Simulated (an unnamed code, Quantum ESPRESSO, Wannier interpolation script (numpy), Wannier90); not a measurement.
# CrB2: intrinsic Hall effects, part 3 of 4

How large a transverse current does the Berry curvature of CrB2 drive, and how does it follow the filling?

Quantum ESPRESSO and Wannier90; PBE, plane waves, spinors with spin–orbit coupling; Wannier interpolation.

So far. Step 2 (SCF on spinors): The run ends ferromagnetic, in the typed pattern.

## (9) Berry-phase sums

Level of this step: Wannier interpolation of PBE plane-wave DFT on spinors with spin-orbit coupling, PseudoDojo norm-conserving fully relativistic potentials; rigid bands, intrinsic parts; majority spin along the axis (Wannier interpolation script (numpy)).

The Berry curvature peaks sharply where spin–orbit coupling splits states near the Fermi energy, so the sum is repeated on finer meshes, and a temperature smooths the occupation step.

A script takes Wannier90's subspace and gauge as they are, with no iterations of its own, and reads the exact spin matrices. Pairs of states closer than 0.02 eV are damped in the spin and orbital sums (the key broadening serves the optics alone). Meshes are rounded to multiples of the Wannier mesh, and the results are averaged over the point group, which imposes its zeros and equalities. The key l_leaves_out drops the listed p shells from the orbital operator. Vectors are given as (σ_yz, σ_zx, σ_xy). The axis is that of the majority spin, which the programs print as a positive magnetization (up less down electrons); the magnetic moment of electrons points against their spin, so papers that count along it give the other sign.

The input, berry.in:

```
seed = w
model = wannier90
reduce_mesh = true
fermi_energy = 16.55368
temperature = 100
threads = 4
electrons = 12
moments = 0.000 -0.000 1.595  -0.000 0.000 -0.026  0.000 0.000 -0.026
meshes = 28 28 28  60 60 60  92 92 92
outer_window = 1.62 63.87
frozen_window = 1.62 18.55
l_leaves_out = 2  # p shells of the metals
broadening = 0.2
plane = -0.5 -0.5 -0.0  1 0 0  0 1 0
plane_points = 61
node_window = 0.2
node_mesh = 14
```

Run with:

```sh
python berry.py berry.in
```

Output:

```text
Wannier interpolation of Berry-phase quantities

 bands 70, functions 34, k-points 64 (4 4 4), neighbours 8
 states in the outer window: 57 to 69; frozen: 13 to 18
 subspace: Omega_I = 17.1791 A^2 [...]; least singular value of the projections 2.49e-01; [...]; share on the trial orbitals 0.9939
 total spread 22.2354 A^2
   n      centre (A)                     spread (A^2)
   1   -0.1484    0.5356   -0.0007     0.8053
   2   -0.6436    0.0881    0.0000     0.8559
   3   -0.0005    0.0007    0.6567     0.8652
   4   -0.0007   -0.0007    0.6973     0.9023
   5    0.4637    0.3062    0.0006     0.8053
   6    0.6590   -0.0480    0.0039     0.8607
[...]
sums are averaged over 24 operations of the point group (12 with time reversal)
 Fermi level of the model for 12 electrons at 100 K: 16.5287 eV (-25 meV from the typed one)
 model ready after 6 s

 anomalous Hall conductivity at the Fermi level (S/cm)
   mesh            T = 0: yz          zx          xy    |  T: yz          zx          xy       seconds   points summed
   28   28   28          0.0         0.0      -258.1  |         0.0         0.0      -290.9      12.3     21952
   60   60   60          0.0         0.0      -306.7  |         0.0         0.0      -334.0       7.7     13824
   92   92   92          0.0         0.0      -320.7  |         0.0         0.0      -287.7      23.6     43008
 mesh 28 28 28: spin Hall z:xy x:yz y:zx      90.9       1.2    -142.0; orbital    2087.6    2111.4    2591.7; Nernst   0.000   0.000  -0.055
 mesh 60 60 60: spin Hall z:xy x:yz y:zx     146.8      24.0     229.8; orbital    2058.3    2136.8    2567.9; Nernst   0.000   0.000   0.012
 mesh 92 92 92: spin Hall z:xy x:yz y:zx     140.9      24.5     177.3; orbital    2035.4    2134.2    2609.6; Nernst   0.000   0.000   0.699
 largest part removed by the averaging on the shifted mesh 28 28 28 (noise of model and mesh): ahc 6, shc 123, ohc 131

 at the Fermi level, T = 100 K: states below 12.000, density of states 2.104 /eV a cell
 anomalous Nernst conductivity yz zx xy (A/(m K)):     0.000     0.000     0.699
 plasma energies xx yy zz (eV):    4.905    4.905    5.739
 spin moment of the model (muB):    0.000    0.000    1.630
 orbital moment about the atoms (muB):   0.0000   0.0000  -0.0266
 spin Hall conductivity ((hbar/e) S/cm); rows current, columns field
   x         0.0        0.0        0.0
             0.0        0.0       24.5
             0.0     -177.3        0.0
   y         0.0        0.0      -24.5
             0.0        0.0        0.0
           177.3        0.0        0.0
   z         0.0      140.9        0.0
          -140.9        0.0        0.0
             0.0        0.0        0.0
 orbital (atom-centred) Hall conductivity ((hbar/e) S/cm); rows current, columns field
   x         0.0        0.0        0.0
             0.0        0.0     2134.2
             0.0    -2609.6        0.0
   y         0.0        0.0    -2134.2
             0.0        0.0        0.0
          2609.6        0.0        0.0
   z         0.0     2035.4        0.0
         -2035.4        0.0        0.0
             0.0        0.0        0.0
[...]
curvature map on 61 x 61 points: largest |Omega| x y z (A^2)       34.0       35.0     4275.6

 touching points of neighbouring bands within 0.2 eV: 40 found (10 s; the search isn't exhaustive)
    k (fractional)              lower band  E-EF (eV)  Chern number
  -0.0001  -0.0006  -0.3506       14       0.101 line or unresolved
   0.2425  -0.1701   0.1035       12       0.152 line or unresolved
  -0.0016   0.0019   0.3506       14       0.102 line or unresolved
   0.1598   0.0717  -0.1024       12       0.176 line or unresolved
  -0.4133   0.2945  -0.1250       12       0.061       +1
  -0.4654  -0.2427   0.0002       13       0.008 line or unresolved
  -0.2438  -0.4661  -0.0005       13       0.010 line or unresolved
   0.1177   0.2930  -0.1251       12       0.054 line or unresolved
   0.2243   0.3900   0.0006       13      -0.151 line or unresolved
  -0.2913   0.4058   0.1227       12       0.055 line or unresolved
   0.2940   0.1152  -0.1221       12       0.061 line or unresolved
   0.2966   0.2417   0.0004       13      -0.003 line or unresolved
   0.1657   0.0712   0.1023       12       0.172 line or unresolved
  -0.5000   0.4999   0.1513       11      -0.154       -1
  -0.4159   0.1196   0.1241       12       0.059       -1
   0.3327  -0.3307   0.0544       12      -0.007 line or unresolved
  -0.3384  -0.2314  -0.0003       13      -0.087 line or unresolved
  -0.0722  -0.1602   0.1038       12       0.164 line or unresolved
   0.3563   0.4156   0.0001       13      -0.126 line or unresolved
   0.4222  -0.1203  -0.1247       12       0.076       +1
   0.4009   0.2258   0.0003       13      -0.147 line or unresolved
  -0.0001  -0.3215  -0.0445       12      -0.010 line or unresolved
  -0.2474  -0.4705  -0.0004       13       0.021 line or unresolved
  -0.1464  -0.0760  -0.1006       12       0.188 line or unresolved
  -0.2562  -0.2676  -0.0001       13       0.034 line or unresolved
   0.0727  -0.2318   0.1049       12       0.155 line or unresolved
   0.3824   0.2254   0.0005       13      -0.154 line or unresolved
   0.4193  -0.4210  -0.1266       12       0.019 line or unresolved
   0.1070  -0.2108   0.1014       12       0.164 line or unresolved
  -0.4999  -0.0001  -0.1640       12      -0.042       -1
  -0.2350  -0.2363  -0.1446       12       0.076       -1
   0.3222   0.2348   0.0006       13      -0.054 line or unresolved
  -0.2323  -0.3289  -0.0005       13      -0.066 line or unresolved
   0.4207  -0.1188   0.1242       12       0.078       -1
  -0.1141   0.4036  -0.1223       12       0.055       +1
  -0.2346   0.4690   0.1449       12       0.068       +1
  -0.2350  -0.2362   0.1448       12       0.077       +1
  -0.2912  -0.2436  -0.0002       13       0.007 line or unresolved
   0.2353  -0.4706   0.1448       12       0.076       +1
  -0.4693   0.2334   0.1449       12       0.067 line or unresolved

 done after 64 s
```

It took 64 s on 4 threads of Arm Neoverse V2, shared host; peak memory 0.34 GiB.

Counting electrons on the dense mesh moves the Fermi energy by -25 meV from the typed one; the mesh and smearing of the self-consistent run and the miss of the model all enter. All sums of the script use the moved value.

The model follows the run's bands within 1.5 eV of the Fermi energy to 38 meV r.m.s. and 223 meV at worst, inside the 50 and 400 meV that were set as limits.

On the meshes from coarse to fine the Hall conductivity along the spin axis at 100 K reads -291, -334 and -288 S/cm. The last step changes it by about 16 %, so the sum is not converged.

On the meshes from coarse to fine the spin Hall component z:xy at 100 K reads 91, 147 and 141 (hbar/e) S/cm. The last step changes it by about 4 %.

T = 100 K, mesh [92, 92, 92]. The anomalous Hall conductivity, xy by shift of the Fermi energy, zero at the neutral filling:

```
shift of the Fermi energy (eV)  anomalous Hall conductivity, xy (S/cm)
                         -1.50                                    89.8
                         -1.35                                     173
                         -1.20                                   -72.1
                         -1.05                                     266
                         -0.95                                   -54.2
                         -0.80                                   -42.4
                         -0.65                                    -605
                         -0.50                                   -62.9
                         -0.35                                   -45.6
                         -0.20                                     118
                         -0.05                                    -165
                          0.00                                    -288
                          0.05                                    -252
                          0.20                                     136
                          0.35                                    99.9
                          0.50                                    81.9
                          0.65                                     3.9
                          0.80                                    -310
                          0.95                                    -393
                          1.05                                    -493
                          1.20                                    -735
                          1.35                                    -370
                          1.50                                    -457
```

T = 100 K, mesh [92, 92, 92]. The spin Hall conductivity, z:xy by shift of the Fermi energy, zero at the neutral filling:

```
shift of the Fermi energy (eV)  spin Hall conductivity, z:xy ((hbar/e) S/cm)
                         -1.50                                         -65.6
                         -1.40                                         -61.9
                         -1.35                                         -51.9
                         -1.25                                         -47.4
                         -1.20                                         -48.1
                         -1.10                                           -58
                         -1.00                                         -67.5
                         -0.95                                          -100
                         -0.85                                          -240
                         -0.75                                          -522
                         -0.70                                          -686
                         -0.60                                          -755
                         -0.55                                          -630
                         -0.45                                          -177
                         -0.35                                          -114
                         -0.30                                          -100
                         -0.20                                          -136
                         -0.10                                         -39.7
                         -0.05                                          35.8
                          0.00                                           141
                          0.05                                           152
                          0.10                                          72.1
                          0.20                                         -53.2
                          0.30                                         -49.4
                          0.35                                         -41.8
                          0.45                                         -40.1
                          0.55                                         -59.2
                          0.60                                         -84.4
                          0.70                                         -44.2
                          0.75                                          19.6
                          0.85                                            87
                          0.95                                            99
                          1.00                                           121
                          1.10                                           228
                          1.20                                           267
                          1.25                                           245
                          1.35                                           138
                          1.40                                           117
                          1.50                                           109
```

Sign(Ω) log10(1 + |Ω|/Å²), Ω along z of the filled states over k along [1.0, 0.0, 0.0] and k along [0.0, 1.0, 0.0].

Ten even steps from '0' (-0.36) to '9' (1.59), each cell a mean:
```
223333333333332211001232100112
333443333333344332100211210122
334554332223455443322211122123
234578643223468753322211111222
223359953212358964322321111123
332235422222222354322342222224
332222222222222222222333322233
332221122222222222112233333333
333332222232112222212333333333
334444322221111122222244443323
223579522222111111222238853222
112358832222111111222215964211
111122342222221111122222432111
000011122112222211232221121110
000001111211222222222221121111
111111122222222222222222222222
412222232222342111111223422223
221111112111238732111239932112
112111122111112432222223531111
111221122110000011112211100001
112222122221100000111221100001
122333343333221100011231100111
```
Columns: k along [1.0, 0.0, 0.0] from -0.5 to 0.5; rows upwards: k along [0.0, 1.0, 0.0] from -0.5 to 0.5.

Touching points found near the Fermi energy:

```
      k1        k2        k3  lower band of the model  E - EF (eV)  Chern number (0: line or unresolved)
-1.00e-4  -6.00e-4   -0.3506                       14        0.101                                     0
  0.2425   -0.1701    0.1035                       12        0.152                                     0
 -0.0016    0.0019    0.3506                       14        0.102                                     0
  0.1598    0.0717   -0.1024                       12        0.176                                     0
 -0.4133    0.2945    -0.125                       12        0.061                                     1
 -0.4654   -0.2427   2.00e-4                       13        0.008                                     0
 -0.2438   -0.4661  -5.00e-4                       13         0.01                                     0
  0.1177     0.293   -0.1251                       12        0.054                                     0
  0.2243      0.39   6.00e-4                       13       -0.151                                     0
 -0.2913    0.4058    0.1227                       12        0.055                                     0
   0.294    0.1152   -0.1221                       12        0.061                                     0
  0.2966    0.2417   4.00e-4                       13       -0.003                                     0
  0.1657    0.0712    0.1023                       12        0.172                                     0
    -0.5    0.4999    0.1513                       11       -0.154                                    -1
 -0.4159    0.1196    0.1241                       12        0.059                                    -1
  0.3327   -0.3307    0.0544                       12       -0.007                                     0
 -0.3384   -0.2314  -3.00e-4                       13       -0.087                                     0
 -0.0722   -0.1602    0.1038                       12        0.164                                     0
  0.3563    0.4156   1.00e-4                       13       -0.126                                     0
  0.4222   -0.1203   -0.1247                       12        0.076                                     1
  0.4009    0.2258   3.00e-4                       13       -0.147                                     0
-1.00e-4   -0.3215   -0.0445                       12        -0.01                                     0
 -0.2474   -0.4705  -4.00e-4                       13        0.021                                     0
 -0.1464    -0.076   -0.1006                       12        0.188                                     0
 -0.2562   -0.2676  -1.00e-4                       13        0.034                                     0
  0.0727   -0.2318    0.1049                       12        0.155                                     0
  0.3824    0.2254   5.00e-4                       13       -0.154                                     0
  0.4193    -0.421   -0.1266                       12        0.019                                     0
   0.107   -0.2108    0.1014                       12        0.164                                     0
 -0.4999  -1.00e-4    -0.164                       12       -0.042                                    -1
  -0.235   -0.2363   -0.1446                       12        0.076                                    -1
  0.3222    0.2348   6.00e-4                       13       -0.054                                     0
 -0.2323   -0.3289  -5.00e-4                       13       -0.066                                     0
  0.4207   -0.1188    0.1242                       12        0.078                                    -1
 -0.1141    0.4036   -0.1223                       12        0.055                                     1
 -0.2346     0.469    0.1449                       12        0.068                                     1
  -0.235   -0.2362    0.1448                       12        0.077                                     1
 -0.2912   -0.2436  -2.00e-4                       13        0.007                                     0
  0.2353   -0.4706    0.1448                       12        0.076                                     1
 -0.4693    0.2334    0.1449                       12        0.067                                     0
```

Lorentzian half width 0.2 eV; sound only where both levels lie in the frozen window. The interband conductivity by photon energy:

```
photon energy (eV)  Re xx = Re yy (S/cm)  Re zz (S/cm)  Re xy (S/cm)  Im xy (S/cm)
             0.000                  2182          4423          -153             0
             0.500                  2212          3235           -34            -1
             1.000                  3140          4610           -88            20
             1.500                  4262          5492          -116           -48
             2.000                  4545          5488           -52          -105
             2.500                  4367          5763           -41           -45
             3.000                  3705          5382           -15           -67
             3.500                  4087          4721            -4           -62
             4.000                  4355          5096            10           -36
             4.500                  4517          5746            -6           -18
             5.000                  4723          5067           -28           -29
             5.500                  5086          4546           -23           -52
             6.000                  5101          4475            -1           -54
```

(Part 3 of 4 ends here.)

[Logs and program files are shortened in this print: banners, set-up blocks, solver, clock and traceback lines can be left out without a mark of their own.]

[Logs are printed without paths, hosts, clocks, repeated set-up lines and the standing remarks that a program may print on its own settings, such as how far it seeks lower states.]

[Hosts, paths, dates, database ids (printed as entryN), source tags and the programs' standing remarks are cut or masked in the printed files.]

[Where a cell is said to come from a database of computed structures, the database is the Materials Project.]

[Lattice constants of own cells that a recipe calls measured were typed without a cited source.]

[This study's Quantum ESPRESSO runs used version 7.5.]
